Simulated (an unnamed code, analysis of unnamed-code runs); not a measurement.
# Preparing Li3VO4 (Pmn2_1) as a host crystal, part 3 of 3

Aim: the runs on the perfect crystal Li3VO4 (Pmn2_1) that a defect calculation needs first.

unnamed code; plane-wave PAW DFT, LDA; single point of the host's primitive cell on a dense mesh (the session's first sound run).

So far: Starting point; Primitive cell on a dense mesh; Self-consistent run; Defect free supercell relaxed from its symmetric sites.

## Step 5: Defect free supercell relaxed from displaced atoms

This step: plane-wave PAW DFT, LDA; relaxation of the defect-free supercell from random displacements, a test of the host's stability (unnamed code).

pristine.rattled/input.yaml reads:

```yaml
crystal:
  lattice:
    - [12.3769927748, 0.0, 0.0]
    - [0.0, 10.6562081996, 0.0]
    - [0.0, 0.0, 9.6291556448]
  atoms:
    - { symbol: Li, position: [0.1237125008, 0.3335884298, 0.0054323803] }
    - { symbol: Li, position: [0.1262874992, 0.1664115702, 0.2554323803] }
    - { symbol: Li, position: [0.3737125008, 0.1664115702, 0.2554323803] }
    - { symbol: Li, position: [0.3762874992, 0.3335884298, 0.0054323803] }
    - { symbol: Li, position: [0.25, 0.0846792612, 0.0056451898] }
    - { symbol: Li, position: [0.0, 0.4153207388, 0.2556451898] }
    - { symbol: V, position: [0.0, 0.0844663444, 0.000748781] }
    - { symbol: V, position: [0.25, 0.4155336556, 0.250748781] }
    - { symbol: O, position: [0.1135332486, 0.1603749432, 0.0556331387] }
    - { symbol: O, position: [0.0, 0.0856100603, 0.3243598766] }
    - { symbol: O, position: [0.3864667514, 0.1603749432, 0.0556331387] }
    - { symbol: O, position: [0.1364667514, 0.3396250568, 0.3056331387] }
    - { symbol: O, position: [0.3635332486, 0.3396250568, 0.3056331387] }
    - { symbol: O, position: [0.25, 0.0676442926, 0.3050131146] }
    - { symbol: O, position: [0.0, 0.4323557074, 0.0550131146] }
    - { symbol: O, position: [0.25, 0.4143899397, 0.0743598766] }
    - { symbol: Li, position: [0.1237125008, 0.3335884298, 0.5054323803] }
    - { symbol: Li, position: [0.1262874992, 0.1664115702, 0.7554323803] }
    - { symbol: Li, position: [0.3737125008, 0.1664115702, 0.7554323803] }
    - { symbol: Li, position: [0.3762874992, 0.3335884298, 0.5054323803] }
    - { symbol: Li, position: [0.25, 0.0846792612, 0.5056451898] }
    - { symbol: Li, position: [0.0, 0.4153207388, 0.7556451899] }
    - { symbol: V, position: [0.0, 0.0844663444, 0.500748781] }
    - { symbol: V, position: [0.25, 0.4155336556, 0.750748781] }
    - { symbol: O, position: [0.1135332486, 0.1603749432, 0.5556331387] }
    - { symbol: O, position: [0.0, 0.0856100603, 0.8243598766] }
    - { symbol: O, position: [0.3864667514, 0.1603749432, 0.5556331387] }
    - { symbol: O, position: [0.1364667514, 0.3396250568, 0.8056331387] }
    - { symbol: O, position: [0.3635332486, 0.3396250568, 0.8056331387] }
    - { symbol: O, position: [0.25, 0.0676442926, 0.8050131146] }
[... 92 atom lines left out ...]
    - { symbol: O, position: [0.8864667514, 0.6603749432, 0.5556331387] }
    - { symbol: O, position: [0.6364667514, 0.8396250568, 0.8056331387] }
    - { symbol: O, position: [0.8635332486, 0.8396250568, 0.8056331387] }
    - { symbol: O, position: [0.75, 0.5676442926, 0.8050131146] }
    - { symbol: O, position: [0.5, 0.9323557074, 0.5550131146] }
    - { symbol: O, position: [0.75, 0.9143899397, 0.5743598766] }
basis:
  ecutwfc: 420
  xc_grid: 2
hamiltonian:
  xc: lda
kpoints:
  mp_grid: { grid: [1, 1, 1] }
scf:
  occupations: { method: fermi_dirac, width: 0.01 }
  max_iter: 80
output:
  forces: true
relax:
  f_tol: 0.01
  max_steps: 120
  random_displacement: { amplitude: 0.08, seed: 57 }
checkpoint:
  write: "../pristine.rattled.run"
  compress: false
  write_wavefunctions: false
  write_every: 100000
```

Command:

```
$ dft run input.yaml --threads 4 --pin off --max-ram 7536MiB --backend cpu --events-out ev --progress --plain --runs-dir out
```

Numbers of over 12 decimals in the logs are rounded to 6 here.

The log of the run:

```text
[...]
Crystal: 128 atoms, lattice volume = 1270.007 Å³
Basis set: ecut = 420 eV, 24799 PW (Γ), exchange–correlation on 180×144×144 points (8 copies of the dense FFT grid, shifted against one another)
Bands: 496, of which v1, the nominal top of the filled ones, is band 368 counted from 1 (367 counted from 0)
Symmetry: 1 space group operations
k-points: 1
[...]
SCF iter   1: F=—  HF=-91125.725654 eV  |F-HF|=—  |Δ(HF+E_count)|=         —  Δρ=1.60e-2  dr2=2.92e0  ethr=1.77e-3  ⟨swp⟩=5.0  Hψ=1646  notcnv=0  defer=75
[...]
SCF iter  12: F=-91124.787470 eV  HF=-91124.787471 eV  |F-HF|=2.80e-7  |Δ(HF+E_count)|=   7.64e-7  Δρ=4.74e-6  dr2=4.28e-7  ethr=3.40e-10  ⟨swp⟩=2.0  Hψ=1240  notcnv=0
SCF 1 converged in 12 iterations: F = -91124.787470 eV  dr2 = 4.28e-7
[...]
relax step   1: F+E_penalty+E_count = -91124.78747049 eV  Δ(F+E_penalty+E_count) = +0.000e0 eV  max|allowed force component| = 5.784e0 eV/Å  Δτ_max = 0.0000 Å  (12 SCF iters, dr2 threshold 2.50e-6 eV, accepted)
[...]
relax step   2: F+E_penalty+E_count = -91129.67692965 eV  Δ(F+E_penalty+E_count) = -4.889e0 eV  max|allowed force component| = 2.714e0 eV/Å  Δτ_max = 0.0781 Å  (8 SCF iters, dr2 threshold 1.00e-4 eV, accepted)
relax step   3: F+E_penalty+E_count = -91131.68906202 eV  Δ(F+E_penalty+E_count) = -2.012e0 eV  max|allowed force component| = 7.374e-2 eV/Å  Δτ_max = 0.0841 Å  (8 SCF iters, dr2 threshold 1.00e-4 eV, accepted)
relax step   4: F+E_penalty+E_count = -91131.69838942 eV  Δ(F+E_penalty+E_count) = -9.327e-3 eV  max|allowed force component| = 5.124e-3 eV/Å  Δτ_max = 0.0182 Å  (8 SCF iters, dr2 threshold 3.40e-7 eV, accepted)
iter 1 solved again at ethr=3.11e-11 eV; its pass at ethr=3.10e-3 eV (dr2=2.29e-7 eV) is discarded
[...]
SCF iter   3: F=-91131.698390 eV  HF=-91131.698390 eV  |F-HF|=3.65e-9  |Δ(HF+E_count)|=   2.50e-8  Δρ=1.31e-6  dr2=2.77e-8  ethr=1.36e-11  ⟨swp⟩=2.0  Hψ=1303  notcnv=0
SCF 5 converged in 3 iterations: F = -91131.698390 eV  dr2 = 2.77e-8
relax step   5: F+E_penalty+E_count = -91131.69838955 eV  Δ(F+E_penalty+E_count) = -1.368e-7 eV  max|allowed force component| = 5.106e-3 eV/Å  Δτ_max = 0.0000 Å  (3 SCF iters, accepted)
SCF converged after 3 iterations
Free energy (F): -91131.698390 eV
[...]
Internal energy: -91131.698390 eV  (E = F + TS)
E sigma→0 (E₀):  -91131.698390 eV
Fermi energy:    5.344630 eV
[...]
--- Forces (eV/Å), atoms counted from 1 ---
  atom   1  Li    -0.00086164    -0.00044813     0.00140373
  atom   2  Li    -0.00093898    -0.00085700    -0.00150563
  atom   3  Li     0.00179181    -0.00141156     0.00026917
  atom   4  Li     0.00040587    -0.00043154     0.00070615
  atom   5  Li     0.00040664    -0.00000413     0.00125730
  atom   6  Li    -0.00054047     0.00046119     0.00036612
  atom   7  V     -0.00177110     0.00043349    -0.00136151
  atom   8  V      0.00036618    -0.00002543    -0.00090064
  atom   9  O      0.00022635     0.00120604    -0.00010700
  atom  10  O      0.00080520    -0.00144255    -0.00022183
  atom  11  O      0.00080201    -0.00000554     0.00152142
  atom  12  O      0.00124937    -0.00115568     0.00014192
  atom  13  O     -0.00187523    -0.00066159     0.00079970
  atom  14  O      0.00082270     0.00189819    -0.00109024
  atom  15  O     -0.00204898    -0.00309545    -0.00175177
  atom  16  O      0.00015815     0.00070444    -0.00075898
  atom  17  Li    -0.00102206     0.00011621    -0.00045052
  atom  18  Li    -0.00166531    -0.00108136    -0.00154610
  atom  19  Li     0.00092017     0.00030663    -0.00086615
  atom  20  Li    -0.00048107    -0.00025578    -0.00083162
  atom  21  Li     0.00034780    -0.00123653     0.00015425
  atom  22  Li    -0.00059651     0.00079594     0.00094554
  atom  23  V     -0.00367271    -0.00094393    -0.00358072
  atom  24  V      0.00052156    -0.00022943     0.00030505
  atom  25  O      0.00153075     0.00252326     0.00018883
  atom  26  O      0.00079521    -0.00032739    -0.00214190
  atom  27  O     -0.00040131    -0.00039274    -0.00043326
  atom  28  O      0.00257945     0.00112199     0.00152528
  atom  29  O     -0.00126534    -0.00080584     0.00229693
  atom  30  O      0.00124174     0.00156492    -0.00227327
  atom  31  O     -0.00078687    -0.00302076    -0.00079031
  atom  32  O     -0.00048054    -0.00122696    -0.00019153
  atom  33  Li     0.00009125     0.00006034     0.00126686
  atom  34  Li    -0.00036616    -0.00111165     0.00082824
  atom  35  Li    -0.00029418    -0.00125286     0.00068266
  atom  36  Li     0.00116794    -0.00123211     0.00042474
  atom  37  Li    -0.00133349    -0.00106155     0.00032113
  atom  38  Li    -0.00037742     0.00037193     0.00113848
  atom  39  V     -0.00140479     0.00095452    -0.00172213
  atom  40  V      0.00234014     0.00132584    -0.00116251
[...]
atom 117  Li     0.00037753     0.00042023    -0.00057219
  atom 118  Li     0.00118156     0.00090421     0.00062867
  atom 119  V      0.00106258    -0.00127584    -0.00241235
  atom 120  V      0.00033470     0.00096042     0.00023250
  atom 121  O      0.00132241     0.00228961     0.00005039
  atom 122  O     -0.00041083    -0.00057765     0.00073076
  atom 123  O      0.00041406     0.00048012     0.00093667
  atom 124  O     -0.00136702    -0.00057986     0.00054338
  atom 125  O     -0.00096106    -0.00025181     0.00039957
  atom 126  O     -0.00099502     0.00207366    -0.00184694
  atom 127  O      0.00039018    -0.00401301    -0.00070524
  atom 128  O     -0.00055751    -0.00103096     0.00059466
  max |Σ_I F_I| component: 9.85e-6 eV/Å
--- Relaxed structure (5 steps of the walk, 5 accepted, 0 SCFs on fresh bases) ---
  F+E_penalty+E_count = -91131.69838955 eV   max|allowed force component| = 5.106e-3 eV/Å
  atoms:
    - { symbol: Li, position: [0.123599, 0.333268, 0.005683] }
    - { symbol: Li, position: [0.126099, 0.166150, 0.255835] }
    - { symbol: Li, position: [0.373459, 0.166131, 0.255702] }
    - { symbol: Li, position: [0.376085, 0.333268, 0.005664] }
    - { symbol: Li, position: [0.249776, 0.084322, 0.005948] }
    - { symbol: Li, position: [-0.000130, 0.414974, 0.255979] }
    - { symbol: V, position: [-0.000186, 0.084169, 0.001084] }
    - { symbol: V, position: [0.249845, 0.415232, 0.251015] }
    - { symbol: O, position: [0.113338, 0.160052, 0.056081] }
    - { symbol: O, position: [-0.000174, 0.085315, 0.324816] }
    - { symbol: O, position: [0.386240, 0.160034, 0.055957] }
    - { symbol: O, position: [0.136339, 0.339360, 0.306096] }
    - { symbol: O, position: [0.363375, 0.339365, 0.306024] }
    - { symbol: O, position: [0.249765, 0.067262, 0.305437] }
    - { symbol: O, position: [-8.730725690466935e-5, 0.432086, 0.055459] }
    - { symbol: O, position: [0.249837, 0.414055, 0.074748] }
    - { symbol: Li, position: [0.123580, 0.333255, 0.505815] }
    - { symbol: Li, position: [0.126091, 0.166100, 0.755864] }
    - { symbol: Li, position: [0.373481, 0.166076, 0.755756] }
    - { symbol: Li, position: [0.376095, 0.333285, 0.505770] }
    - { symbol: Li, position: [0.249788, 0.084377, 0.505965] }
    - { symbol: Li, position: [-0.000185, 0.414963, 0.755885] }
    - { symbol: V, position: [-0.000187, 0.084153, 0.501083] }
    - { symbol: V, position: [0.249801, 0.415236, 0.750950] }
    - { symbol: O, position: [0.113326, 0.160012, 0.556135] }
    - { symbol: O, position: [-0.000209, 0.085278, 0.824821] }
    - { symbol: O, position: [0.386269, 0.160044, 0.556011] }
    - { symbol: O, position: [0.136281, 0.339320, 0.805944] }
    - { symbol: O, position: [0.363327, 0.339341, 0.805921] }
    - { symbol: O, position: [0.249776, 0.067246, 0.805433] }
    - { symbol: O, position: [-0.000162, 0.432077, 0.555371] }
    - { symbol: O, position: [0.249824, 0.414187, 0.574689] }
    - { symbol: Li, position: [0.123518, 0.833282, 0.005723] }
    - { symbol: Li, position: [0.126112, 0.666123, 0.255648] }
    - { symbol: Li, position: [0.373588, 0.666129, 0.255693] }
    - { symbol: Li, position: [0.376030, 0.833255, 0.005721] }
    - { symbol: Li, position: [0.249893, 0.584338, 0.005947] }
    - { symbol: Li, position: [-0.000184, 0.915037, 0.255965] }
    - { symbol: V, position: [-0.000143, 0.584130, 0.001017] }
    - { symbol: V, position: [0.249769, 0.915195, 0.251055] }
    - { symbol: O, position: [0.113404, 0.660030, 0.055913] }
    - { symbol: O, position: [-0.000121, 0.585252, 0.324692] }
    - { symbol: O, position: [0.386370, 0.659989, 0.055986] }
    - { symbol: O, position: [0.136253, 0.839305, 0.306072] }
    - { symbol: O, position: [0.363317, 0.839339, 0.306028] }
    - { symbol: O, position: [0.249838, 0.567324, 0.305321] }
    - { symbol: O, position: [-0.000183, 0.932107, 0.055475] }
    - { symbol: O, position: [0.249776, 0.914084, 0.074790] }
    - { symbol: Li, position: [0.123492, 0.833244, 0.505809] }
    - { symbol: Li, position: [0.126070, 0.666100, 0.755850] }
    - { symbol: Li, position: [0.373532, 0.666072, 0.755711] }
    - { symbol: Li, position: [0.376072, 0.833283, 0.505729] }
    - { symbol: Li, position: [0.249813, 0.584458, 0.505827] }
    - { symbol: Li, position: [-0.000214, 0.915027, 0.755950] }
    - { symbol: V, position: [-0.000159, 0.584132, 0.500970] }
    - { symbol: V, position: [0.249773, 0.915197, 0.750992] }
    - { symbol: O, position: [0.113333, 0.660010, 0.556071] }
    - { symbol: O, position: [-0.000211, 0.585190, 0.824754] }
    - { symbol: O, position: [0.386292, 0.660034, 0.555960] }
    - { symbol: O, position: [0.136238, 0.839348, 0.806018] }
    - { symbol: O, position: [0.363290, 0.839300, 0.806000] }
    - { symbol: O, position: [0.249794, 0.567273, 0.805419] }
    - { symbol: O, position: [-0.000207, 0.932068, 0.555407] }
    - { symbol: O, position: [0.249791, 0.914090, 0.574728] }
    - { symbol: Li, position: [0.623579, 0.333224, 0.005724] }
    - { symbol: Li, position: [0.626063, 0.166063, 0.255720] }
    - { symbol: Li, position: [0.873547, 0.166046, 0.255813] }
    - { symbol: Li, position: [0.876205, 0.333270, 0.005802] }
    - { symbol: Li, position: [0.749788, 0.084369, 0.005838] }
    - { symbol: Li, position: [0.499855, 0.414976, 0.255884] }
    - { symbol: V, position: [0.499768, 0.084150, 0.000957] }
    - { symbol: V, position: [0.749865, 0.415130, 0.251024] }
    - { symbol: O, position: [0.613303, 0.160000, 0.055985] }
    - { symbol: O, position: [0.499735, 0.085220, 0.324651] }
    - { symbol: O, position: [0.886288, 0.160044, 0.056087] }
    - { symbol: O, position: [0.636321, 0.339272, 0.305999] }
    - { symbol: O, position: [0.863386, 0.339287, 0.306084] }
    - { symbol: O, position: [0.749798, 0.067228, 0.305368] }
    - { symbol: O, position: [0.499836, 0.432027, 0.055334] }
    - { symbol: O, position: [0.749876, 0.414016, 0.074752] }
    - { symbol: Li, position: [0.623535, 0.333260, 0.505732] }
    - { symbol: Li, position: [0.626038, 0.166044, 0.755635] }
    - { symbol: Li, position: [0.873505, 0.166064, 0.755799] }
    - { symbol: Li, position: [0.876136, 0.333205, 0.505779] }
    - { symbol: Li, position: [0.749801, 0.084330, 0.505914] }
    - { symbol: Li, position: [0.499816, 0.414938, 0.755844] }
    - { symbol: V, position: [0.499764, 0.084146, 0.500926] }
    - { symbol: V, position: [0.749830, 0.415134, 0.751001] }
[...]
- { symbol: Li, position: [0.623540, 0.833245, 0.005716] }
    - { symbol: Li, position: [0.626133, 0.666017, 0.255691] }
    - { symbol: Li, position: [0.873578, 0.666059, 0.255771] }
    - { symbol: Li, position: [0.876130, 0.833250, 0.005733] }
    - { symbol: Li, position: [0.749900, 0.584275, 0.005921] }
    - { symbol: Li, position: [0.499773, 0.914973, 0.255788] }
    - { symbol: V, position: [0.499871, 0.584092, 0.000939] }
    - { symbol: V, position: [0.749802, 0.915188, 0.250915] }
[...]
- { symbol: O, position: [0.863332, 0.839326, 0.305908] }
    - { symbol: O, position: [0.749856, 0.567181, 0.305430] }
    - { symbol: O, position: [0.499772, 0.932068, 0.055282] }
    - { symbol: O, position: [0.749820, 0.914104, 0.074647] }
    - { symbol: Li, position: [0.623522, 0.833237, 0.505625] }
    - { symbol: Li, position: [0.626136, 0.666034, 0.755731] }
    - { symbol: Li, position: [0.873558, 0.666055, 0.755668] }
    - { symbol: Li, position: [0.876075, 0.833269, 0.505657] }
    - { symbol: Li, position: [0.749818, 0.584264, 0.505966] }
    - { symbol: Li, position: [0.499779, 0.914967, 0.755905] }
    - { symbol: V, position: [0.499809, 0.584140, 0.500964] }
    - { symbol: V, position: [0.749809, 0.915172, 0.750944] }
    - { symbol: O, position: [0.613336, 0.659986, 0.555997] }
    - { symbol: O, position: [0.499834, 0.585229, 0.824670] }
    - { symbol: O, position: [0.886301, 0.660006, 0.555938] }
    - { symbol: O, position: [0.636298, 0.839291, 0.805968] }
    - { symbol: O, position: [0.863336, 0.839306, 0.805981] }
    - { symbol: O, position: [0.749855, 0.567203, 0.805369] }
    - { symbol: O, position: [0.499791, 0.932101, 0.555357] }
    - { symbol: O, position: [0.749804, 0.914055, 0.574672] }
```

Run time: 32 s. Hardware: 4 threads of Intel Xeon 6975P-C (Granite Rapids), shared host; peak memory 2 GiB; 2 min of CPU time.

Relaxation path:

```csv
step,energy less that of the first step (eV),largest force component (eV/Å)
1,0.0000,5.7841
2,-4.8895,2.7139
3,-6.9016,0.0737
4,-6.9109,0.0051
5,-6.9109,0.0051
```

The relaxation ends 54 meV an atom lower than the displaced start, with a largest force component of 0.0051 eV/Å.

## Step 6: Summary of results

| Quantity | Value |
| --- | --- |
| supercell relaxed in its symmetry less the displaced and relaxed one | 0.000 eV |
| energy an atom at the zone centre alone less that on the dense mesh | 0.001 eV |

**Reading.** Step 5: The energy fell by 6.911 eV from the randomly displaced start; the atoms end within 0.005 Å of the sites as typed, once the mean shift is taken out. The displaced cell ends within 0.01 eV of the symmetric one relaxed in its symmetry, so no lower structure shows in this supercell. All at zero temperature.

[Logs are printed without paths, hosts, clocks, repeated set-up lines and the standing remarks that a program may print on its own settings, such as how far it seeks lower states.]

[Hosts, paths, dates, database ids (printed as entryN), source tags and the programs' standing remarks are cut or masked in the printed files.]

[Runs of the host that timed out are not shown.]

[For some hosts the program warned that the k-mesh of the response run may be too coarse for force constants and the static dielectric constant; such warnings are not always shown.]
